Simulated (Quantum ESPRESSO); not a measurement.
# SrO: band edges against volume

How do the gap and the masses of SrO follow its volume? The cell was relaxed beforehand at this level; its volume lies 3.5 % over that of the starting entry.

Main program and level: Quantum ESPRESSO 7.5; DFT PBE, scalar-relativistic, plane waves, SSSP efficiency pseudopotentials.

The database entry behind the starting cell differs from later determinations by our own check (about 0.5 % short), so it need not match the best structure at ambient conditions.

## 1. The starting structure

Symmetry: Fm-3m, No. 225, cubic system. The conventional cell has a = 5.192 Å, b = 5.192 Å, c = 5.192 Å, α = 90.00°, β = 90.00°, γ = 90.00°. Sr has 6 O at 2.60 Å nearest. Nearest to O lie 6 Sr at 2.60 Å. Farther neighbours and most contacts between anions are not listed.

## 2. Ground state

The ground state of the cell from which the strained cells are made.

File scf.in:

```
 &control
    calculation='scf',
    prefix='x',
    outdir='./tmp',
    pseudo_dir='./pseudo',
    tprnfor=.true.,
    tstress=.true.,
 /
 &system
    ibrav=0,
    nat=2,
    ntyp=2,
    ecutwfc=60.0,
    ecutrho=480.0,
    occupations='fixed',
    nbnd=10,
 /
 &electrons
    conv_thr=1.0d-12,
    mixing_beta=0.7,
    electron_maxstep=100,
 /
ATOMIC_SPECIES
 Sr     87.6200  Sr.upf
 O      15.9990  O.upf
CELL_PARAMETERS angstrom
     0.000000000    2.595955729    2.595955729
     2.595955729    0.000000000    2.595955729
     2.595955729    2.595955729    0.000000000
ATOMIC_POSITIONS crystal
 Sr     0.500000000   0.500000000   0.500000000
 O      0.000000000   0.000000000   0.000000000
K_POINTS automatic
 6 6 6 0 0 0
```

Launch:

```bash
> OMP_NUM_THREADS=1 mpirun -n 4 pw.x -nk 4 -in scf.in > scf.out
```

The log of the run:

```text
Program PWSCF v.7.5

     This program is part of the open-source Quantum ESPRESSO suite
     for quantum simulation of materials; please cite
         "P. Giannozzi et al., J. Phys.:Condens. Matter 21 395502 (2009);
         "P. Giannozzi et al., J. Phys.:Condens. Matter 29 465901 (2017);
         "P. Giannozzi et al., J. Chem. Phys. 152 154105 (2020);
     in publications or presentations arising from this work. More details at

     file O.upf: wavefunction(s)  2P renormalized
[...]
Computing stress (Cartesian axis) and pressure

     negative rho (up, down):  6.598E-02 0.000E+00
          total   stress  (Ry/bohr**3)                   (kbar)     P=       -0.15
  -0.00000102  -0.00000000   0.00000000           -0.15       -0.00        0.00
  -0.00000000  -0.00000102  -0.00000000           -0.00       -0.15       -0.00
   0.00000000  -0.00000000  -0.00000102            0.00       -0.00       -0.15

     Writing all to output data dir ./tmp/x.save/ :
     XML data file, charge density, pseudopotentials, collected wavefunctions

   JOB DONE.
[key lines of the parts left out:]
!    total energy              =    -112.06905802 Ry
convergence has been achieved in  16 iterations
```

Elapsed: 7.2 s, on 4 MPI ranks of Intel Xeon Platinum 8488C (Sapphire Rapids), shared host; peak memory 0.1 GiB; 28 s of CPU time.

This step gave:

```
free energy                  : -1524.7772 eV
energy per atom              : -762.3886 eV
volume per atom              : 17.49 Å³
pressure                     : -0.015 GPa
gap on the ground-state mesh : 3.326 eV
```

At this level the gap is 3.33 eV on the k-mesh of the self-consistent run, which can miss the band edges.

## 3. Cell, V/V0 = 1

The unstrained member of the series.

Changes to scf.in since step 2:

```diff
@@ -14,7 +14,8 @@
     ecutrho=480.0,
-    occupations='fixed',
-    nbnd=10,
+    occupations='smearing',
+    smearing='gaussian',
+    degauss=0.001,
  /
  &electrons
-    conv_thr=1.0d-12,
+    conv_thr=1.0d-10,
     mixing_beta=0.7,
```

The log of the run:

```text
[banner, memory and clock lines left out]
Program PWSCF v.7.5

     file O.upf: wavefunction(s)  2P renormalized
     Message from routine setup:
     using ibrav=0 with symmetry is DISCOURAGED, use correct ibrav instead

     G-vector sticks info

     bravais-lattice index     =            0
     lattice parameter (alat)  =       6.9376  a.u.
     unit-cell volume          =     236.1122 (a.u.)^3
     number of atoms/cell      =            2
[...]
Computing stress (Cartesian axis) and pressure

     negative rho (up, down):  6.598E-02 0.000E+00
          total   stress  (Ry/bohr**3)                   (kbar)     P=       -0.16
  -0.00000109   0.00000000  -0.00000000           -0.16        0.00       -0.00
   0.00000000  -0.00000109  -0.00000000            0.00       -0.16       -0.00
  -0.00000000  -0.00000000  -0.00000109           -0.00       -0.00       -0.16

     XML data file, charge density, pseudopotentials, collected wavefunctions
[key lines of the parts left out:]
!    total energy              =    -112.06905802 Ry
the Fermi energy is     7.8185 ev
convergence has been achieved in  17 iterations
```

Wall time 7.1 s (4 MPI ranks); peak memory 0.1 GiB.

The pressure is -0.02 GPa.

The run ends at a pressure of -0.02 GPa.

## 4. Band edges, V/V0 = 1

Central differences along 13 directions give the curvature at each extremum. Two step lengths are used, which the caption names.

File bands.in:

```
 &control
  verbosity = 'high'
    calculation='bands',
    prefix='x',
    outdir='./tmp',
    pseudo_dir='./pseudo',
 /
 &system
  nbnd = 16
    ibrav=0,
    nat=2,
    ntyp=2,
    ecutwfc=60.0,
    ecutrho=480.0,
    occupations='smearing',
    smearing='gaussian',
    degauss=0.001,
 /
 &electrons
  diago_full_acc = .true.
  diago_thr_init = 1.0d-9
    conv_thr=1.0d-10,
    mixing_beta=0.7,
    electron_maxstep=100,
 /
ATOMIC_SPECIES
 Sr     87.6200  Sr.upf
 O      15.9990  O.upf
CELL_PARAMETERS angstrom
     0.000000000    2.595955729    2.595955729
     2.595955729    0.000000000    2.595955729
     2.595955729    2.595955729    0.000000000
ATOMIC_POSITIONS crystal
 Sr     0.500000000   0.500000000   0.500000000
 O      0.000000000   0.000000000   0.000000000
K_POINTS crystal
 212
   0.000000000 -0.500000000 -0.500000000 1
   0.000000000 -0.483473633 -0.483473633 1
   0.016526367 -0.500000000 -0.483473633 1
   0.016526367 -0.483473633 -0.500000000 1
   0.011685906 -0.488314094 -0.476628187 1
  -0.011685906 -0.488314094 -0.500000000 1
   0.011685906 -0.476628187 -0.488314094 1
  -0.011685906 -0.500000000 -0.488314094 1
      [... 204 more points cut here ...]
```

Launch:

```bash
> OMP_NUM_THREADS=1 mpirun -n 4 pw.x -nk 4 -in bands.in > bands.out
```

The log of the run:

```text
[banner, memory and clock lines left out]
Program PWSCF v.7.5

     file O.upf: wavefunction(s)  2P renormalized

     Atomic positions and unit cell read from directory:
     ./tmp/x.save/

     Message from routine setup:
     using ibrav=0 with symmetry is DISCOURAGED, use correct ibrav instead

     G-vector sticks info

     bravais-lattice index     =            0
     lattice parameter (alat)  =       6.9376  a.u.
     unit-cell volume          =     236.1122 (a.u.)^3
     number of atoms/cell      =            2
     number of atomic types    =            2
[...]
k =-0.6837 0.0000-0.0000 (  1856 PWs)   bands (ev):

   -24.5179  -7.3340  -7.1233  -6.6756  -6.6756   7.2821   7.6487   7.6487
[...]
k =-0.7071 0.0234-0.0000 (  1848 PWs)   bands (ev):

[...]
k =-0.7071 0.0000 0.0234 (  1848 PWs)   bands (ev):

[...]
[... levels at further points cut ...]
          k =-0.6801-0.0270-0.0270 (  1838 PWs)   bands (ev):

   -24.5180  -7.3730  -7.1269  -6.6729  -6.6280   7.2778   7.6211   7.6351
    11.1187  15.3897  17.6206  17.7999  18.6194  18.8553  21.1124  23.7924

     XML data file, pseudopotentials, collected wavefunctions
```

Run time: 14 s. Hardware: 4 MPI ranks; peak memory 0.09 GiB; 54 s of CPU time.

Principal masses from central differences at 0.008 and 0.03 1/Å; none where several bands meet, where no mass tensor could be fitted or where the gap at the point is too small for a parabola; 0.04 and 0.08 1/Å away from Γ, extrapolated to zero step, since the plane-wave count jumps with k. Band extrema:

```
      band  point  k1    k2    k3  valleys in the zone  degeneracy  E - E_VBM (eV)  direct gap there (eV)  m1 (m_e)  m2 (m_e)  m3 (m_e)  DOS mass of one valley (m_e)  conductivity mass (m_e)  non-parabolicity (1/eV)
conduction      X   0  -0.5  -0.5                    3           1           3.326                  3.423     0.407     0.407      1.23                         0.587                    0.523                        -
conduction      Γ   0     0     0                    1           1           3.801                  3.801     0.336     0.336     0.336                         0.336                    0.336                        -
   valence      Γ   0     0     0                    1           3               0                  3.801         -         -         -                             -                        -                        -
   valence      X   0  -0.5  -0.5                    3           2         -0.0973                  3.423         -         -         -                             -                        -                        -
```

The gap is 3.326 eV. Spin–orbit coupling, left out, would remix the top valence bands.

## 5. Cell, V/V0 = 0.98

The volume is imposed; shape and ions relax where symmetry leaves them free.

The cell differs from the one that the last finished run ended in (a 3.671 → 3.647 Å, b 3.671 → 3.647 Å, c 3.671 → 3.647 Å).

Changes to scf.in since step 3:

```diff
@@ -27,5 +27,5 @@
 CELL_PARAMETERS angstrom
-     0.000000000    2.595955729    2.595955729
-     2.595955729    0.000000000    2.595955729
-     2.595955729    2.595955729    0.000000000
+     0.000000000    2.578532682    2.578532682
+     2.578532682    0.000000000    2.578532682
+     2.578532682    2.578532682    0.000000000
 ATOMIC_POSITIONS crystal
```

Launch:

```bash
> OMP_NUM_THREADS=1 mpirun -n 4 pw.x -nk 4 -in scf.in > scf.out
```

The log of the run:

```text
[banner, memory and clock lines left out]
Program PWSCF v.7.5

     file O.upf: wavefunction(s)  2P renormalized
     Message from routine setup:
     using ibrav=0 with symmetry is DISCOURAGED, use correct ibrav instead

     G-vector sticks info

     bravais-lattice index     =            0
     lattice parameter (alat)  =       6.8911  a.u.
     unit-cell volume          =     231.3900 (a.u.)^3
     number of atoms/cell      =            2
[...]
Computing stress (Cartesian axis) and pressure

     negative rho (up, down):  6.599E-02 0.000E+00
          total   stress  (Ry/bohr**3)                   (kbar)     P=       17.82
   0.00012114  -0.00000000  -0.00000000           17.82       -0.00       -0.00
  -0.00000000   0.00012114  -0.00000000           -0.00       17.82       -0.00
  -0.00000000  -0.00000000   0.00012114           -0.00       -0.00       17.82

     XML data file, charge density, pseudopotentials, collected wavefunctions
[key lines of the parts left out:]
!    total energy              =    -112.06872175 Ry
the Fermi energy is     8.1818 ev
convergence has been achieved in  18 iterations
```

The job ended after 6.6 s (4 MPI ranks; peak memory 0.24 GiB; 25 s of CPU time).

A gap read on the k-mesh alone can miss the band edges.

The pressure is 1.78 GPa.

## 6. Band edges, V/V0 = 0.98

File bands.in:

```
 &control
  verbosity = 'high'
    calculation='bands',
    prefix='x',
    outdir='./tmp',
    pseudo_dir='./pseudo',
 /
 &system
  nbnd = 16
    ibrav=0,
    nat=2,
    ntyp=2,
    ecutwfc=60.0,
    ecutrho=480.0,
    occupations='smearing',
    smearing='gaussian',
    degauss=0.001,
 /
 &electrons
  diago_full_acc = .true.
  diago_thr_init = 1.0d-9
    conv_thr=1.0d-10,
    mixing_beta=0.7,
    electron_maxstep=100,
 /
ATOMIC_SPECIES
 Sr     87.6200  Sr.upf
 O      15.9990  O.upf
CELL_PARAMETERS angstrom
     0.000000000    2.578532682    2.578532682
     2.578532682    0.000000000    2.578532682
     2.578532682    2.578532682    0.000000000
ATOMIC_POSITIONS crystal
 Sr     0.500000000   0.500000000   0.500000000
 O      0.000000000   0.000000000   0.000000000
K_POINTS crystal
 212
   0.000000000  0.500000000  0.500000000 1
   0.000000000  0.516415449  0.516415449 1
   0.016415449  0.500000000  0.516415449 1
   0.016415449  0.516415449  0.500000000 1
   0.011607475  0.511607475  0.523214950 1
  -0.011607475  0.511607475  0.500000000 1
   0.011607475  0.523214950  0.511607475 1
  -0.011607475  0.500000000  0.511607475 1
      [... 204 more points cut here ...]
```

Launch:

```bash
> OMP_NUM_THREADS=1 mpirun -n 4 pw.x -nk 4 -in bands.in > bands.out
```

The log of the run:

```text
[banner, memory and clock lines left out]
Program PWSCF v.7.5

     file O.upf: wavefunction(s)  2P renormalized

     Atomic positions and unit cell read from directory:
     ./tmp/x.save/

     Message from routine setup:
     using ibrav=0 with symmetry is DISCOURAGED, use correct ibrav instead

     G-vector sticks info

     bravais-lattice index     =            0
     lattice parameter (alat)  =       6.8911  a.u.
     unit-cell volume          =     231.3900 (a.u.)^3
     number of atoms/cell      =            2
     number of atomic types    =            2
[...]
k = 0.7303 0.0000-0.0000 (  1772 PWs)   bands (ev):

   -24.2098  -7.1260  -6.8898  -6.3848  -6.3848   7.5348   7.8814   7.8814
[...]
k = 0.7071 0.0232-0.0000 (  1774 PWs)   bands (ev):

[...]
k = 0.7071 0.0000 0.0232 (  1774 PWs)   bands (ev):

[...]
[... levels at further points cut ...]
          k = 0.7339-0.0268-0.0268 (  1782 PWs)   bands (ev):

   -24.2099  -7.1677  -6.8862  -6.3820  -6.3415   7.5302   7.8533   7.8673
    11.3308  15.7625  18.0089  18.1548  19.0028  19.2470  21.6009  24.2693

     XML data file, pseudopotentials, collected wavefunctions
```

Wall time 13 s (4 MPI ranks); peak memory 0.24 GiB; 52 s of CPU time.

Principal masses from central differences at 0.008 and 0.03 1/Å; none where several bands meet, where no mass tensor could be fitted or where the gap at the point is too small for a parabola; 0.04 and 0.08 1/Å away from Γ, extrapolated to zero step, since the plane-wave count jumps with k. Band extrema:

```csv
band,point,k1,k2,k3,valleys in the zone,degeneracy,E - E_VBM (eV),direct gap there (eV),m1 (m_e),m2 (m_e),m3 (m_e),DOS mass of one valley (m_e),conductivity mass (m_e),non-parabolicity (1/eV)
conduction,X,0,0.5,0.5,3,1,3.318,3.402,0.401,0.401,1.22,0.582,0.517,-
conduction,Γ,0,0,0,1,1,3.945,3.945,0.338,0.338,0.338,0.338,0.338,-
valence,Γ,0,0,0,1,3,0,3.945,-,-,-,-,-,-
valence,X,0,0.5,0.5,3,2,-0.0836,3.402,-,-,-,-,-,-
```

The gap is 3.318 eV, -8 meV against the first member of the series.

## 7. Cell, V/V0 = 1.02

The cell differs from the one that the last finished run ended in (a 3.647 → 3.696 Å, b 3.647 → 3.696 Å, c 3.647 → 3.696 Å).

Changes to scf.in since step 5:

```diff
@@ -27,5 +27,5 @@
 CELL_PARAMETERS angstrom
-     0.000000000    2.578532682    2.578532682
-     2.578532682    0.000000000    2.578532682
-     2.578532682    2.578532682    0.000000000
+     0.000000000    2.613147990    2.613147990
+     2.613147990    0.000000000    2.613147990
+     2.613147990    2.613147990    0.000000000
 ATOMIC_POSITIONS crystal
```

Launch:

```bash
> OMP_NUM_THREADS=1 mpirun -n 4 pw.x -nk 4 -in scf.in > scf.out
```

The log of the run:

```text
[banner, memory and clock lines left out]
Program PWSCF v.7.5

     file O.upf: wavefunction(s)  2P renormalized
     Message from routine setup:
     using ibrav=0 with symmetry is DISCOURAGED, use correct ibrav instead

     G-vector sticks info

     bravais-lattice index     =            0
     lattice parameter (alat)  =       6.9836  a.u.
     unit-cell volume          =     240.8345 (a.u.)^3
     number of atoms/cell      =            2
[...]
Computing stress (Cartesian axis) and pressure

     negative rho (up, down):  6.593E-02 0.000E+00
          total   stress  (Ry/bohr**3)                   (kbar)     P=      -16.25
  -0.00011049   0.00000000   0.00000000          -16.25        0.00        0.00
   0.00000000  -0.00011049   0.00000000            0.00      -16.25        0.00
   0.00000000   0.00000000  -0.00011049            0.00        0.00      -16.25

     XML data file, charge density, pseudopotentials, collected wavefunctions
[key lines of the parts left out:]
!    total energy              =    -112.06884735 Ry
the Fermi energy is    10.1816 ev
convergence has been achieved in  23 iterations
```

The job ended after 10 s (4 MPI ranks; peak memory 0.25 GiB).

The pressure is -1.62 GPa.

The run ends at a pressure of -1.62 GPa.

## 8. Band edges, V/V0 = 1.02

File bands.in:

```
 &control
  verbosity = 'high'
    calculation='bands',
    prefix='x',
    outdir='./tmp',
    pseudo_dir='./pseudo',
 /
 &system
  nbnd = 16
    ibrav=0,
    nat=2,
    ntyp=2,
    ecutwfc=60.0,
    ecutrho=480.0,
    occupations='smearing',
    smearing='gaussian',
    degauss=0.001,
 /
 &electrons
  diago_full_acc = .true.
  diago_thr_init = 1.0d-9
    conv_thr=1.0d-10,
    mixing_beta=0.7,
    electron_maxstep=100,
 /
ATOMIC_SPECIES
 Sr     87.6200  Sr.upf
 O      15.9990  O.upf
CELL_PARAMETERS angstrom
     0.000000000    2.613147990    2.613147990
     2.613147990    0.000000000    2.613147990
     2.613147990    2.613147990    0.000000000
ATOMIC_POSITIONS crystal
 Sr     0.500000000   0.500000000   0.500000000
 O      0.000000000   0.000000000   0.000000000
K_POINTS crystal
 212
   0.000000000  0.500000000  0.500000000 1
   0.000000000  0.516635817  0.516635817 1
   0.016635817  0.500000000  0.516635817 1
   0.016635817  0.516635817  0.500000000 1
   0.011763299  0.511763299  0.523526598 1
  -0.011763299  0.511763299  0.500000000 1
   0.011763299  0.523526598  0.511763299 1
  -0.011763299  0.500000000  0.511763299 1
      [... 204 more points cut here ...]
```

Launch:

```bash
> OMP_NUM_THREADS=1 mpirun -n 4 pw.x -nk 4 -in bands.in > bands.out
```

The log of the run:

```text
[banner, memory and clock lines left out]
Program PWSCF v.7.5

     file O.upf: wavefunction(s)  2P renormalized

     Atomic positions and unit cell read from directory:
     ./tmp/x.save/

     Message from routine setup:
     using ibrav=0 with symmetry is DISCOURAGED, use correct ibrav instead

     G-vector sticks info

     bravais-lattice index     =            0
     lattice parameter (alat)  =       6.9836  a.u.
     unit-cell volume          =     240.8345 (a.u.)^3
     number of atoms/cell      =            2
     number of atomic types    =            2
[...]
k = 0.7306 0.0000-0.0000 (  1868 PWs)   bands (ev):

   -24.8159  -7.5456  -7.3395  -6.9575  -6.9575   7.0417   7.4268   7.4268
[...]
k = 0.7071 0.0235-0.0000 (  1872 PWs)   bands (ev):

[...]
k = 0.7071-0.0000 0.0235 (  1872 PWs)   bands (ev):

[...]
[... levels at further points cut ...]
          k = 0.7343-0.0272-0.0272 (  1882 PWs)   bands (ev):

   -24.8160  -7.5789  -7.3550  -6.9549  -6.9040   7.0377   7.3993   7.4135
    10.9137  15.0316  17.2467  17.4573  18.2497  18.4778  20.6425  23.3322

     XML data file, pseudopotentials, collected wavefunctions
```

Wall time 15 s (4 MPI ranks); peak memory 0.25 GiB; 60 s of CPU time.

Principal masses from central differences at 0.008 and 0.03 1/Å; none where several bands meet, where no mass tensor could be fitted or where the gap at the point is too small for a parabola; 0.04 and 0.08 1/Å away from Γ, extrapolated to zero step, since the plane-wave count jumps with k. Band extrema:

| band | point | k1 | k2 | k3 | valleys in the zone | degeneracy | E - E_VBM (eV) | direct gap there (eV) | m1 (m_e) | m2 (m_e) | m3 (m_e) | DOS mass of one valley (m_e) | conductivity mass (m_e) | non-parabolicity (1/eV) |
| --- | --- | --- | --- | --- | --- | --- | --- | --- | --- | --- | --- | --- | --- | --- |
| conduction | X | 0 | 0.5 | 0.5 | 3 | 1 | 3.332 | 3.441 | 0.412 | 0.412 | 1.23 | 0.593 | 0.529 | - |
| conduction | Γ | 0 | 0 | 0 | 1 | 1 | 3.665 | 3.665 | 0.334 | 0.334 | 0.334 | 0.334 | 0.334 | - |
| valence | Γ | 0 | 0 | 0 | 1 | 3 | 0 | 3.665 | - | - | - | - | - | - |
| valence | X | 0 | 0.5 | 0.5 | 3 | 2 | -0.1089 | 3.441 | - | - | - | - | - | - |

The gap is 3.332 eV, +6 meV against the first member of the series.

## 9. Cell, V/V0 = 0.96

The cell differs from the one that the last finished run ended in (a 3.696 → 3.622 Å, b 3.696 → 3.622 Å, c 3.696 → 3.622 Å).

Changes to scf.in since step 7:

```diff
@@ -27,5 +27,5 @@
 CELL_PARAMETERS angstrom
-     0.000000000    2.613147990    2.613147990
-     2.613147990    0.000000000    2.613147990
-     2.613147990    2.613147990    0.000000000
+     0.000000000    2.560870945    2.560870945
+     2.560870945    0.000000000    2.560870945
+     2.560870945    2.560870945    0.000000000
 ATOMIC_POSITIONS crystal
```

Launch:

```bash
> OMP_NUM_THREADS=1 mpirun -n 4 pw.x -nk 4 -in scf.in > scf.out
```

The log of the run:

```text
[banner, memory and clock lines left out]
Program PWSCF v.7.5

     file O.upf: wavefunction(s)  2P renormalized
     Message from routine setup:
     using ibrav=0 with symmetry is DISCOURAGED, use correct ibrav instead

     G-vector sticks info

     bravais-lattice index     =            0
     lattice parameter (alat)  =       6.8439  a.u.
     unit-cell volume          =     226.6677 (a.u.)^3
     number of atoms/cell      =            2
[...]
Computing stress (Cartesian axis) and pressure

     negative rho (up, down):  6.616E-02 0.000E+00
          total   stress  (Ry/bohr**3)                   (kbar)     P=       37.90
   0.00025766   0.00000000   0.00000000           37.90        0.00        0.00
  -0.00000000   0.00025766   0.00000000           -0.00       37.90        0.00
   0.00000000   0.00000000   0.00025766            0.00        0.00       37.90

     XML data file, charge density, pseudopotentials, collected wavefunctions
[key lines of the parts left out:]
!    total energy              =    -112.06777653 Ry
the Fermi energy is     8.5585 ev
convergence has been achieved in  15 iterations
```

Run time: 6.3 s. Hardware: 4 MPI ranks; peak memory 0.25 GiB; 24 s of CPU time.

The pressure is 3.79 GPa.

The run ends at a pressure of 3.79 GPa.

(Continued in part 2 of 3.)

[Launcher and loader lines and one remark on files are left out of these logs.]

[Logs are printed without paths, hosts, clocks, repeated set-up lines and the standing remarks that a program may print on its own settings, such as how far it seeks lower states.]

[Hosts, paths, dates, database ids (printed as entryN), source tags and the programs' standing remarks are cut or masked in the printed files.]
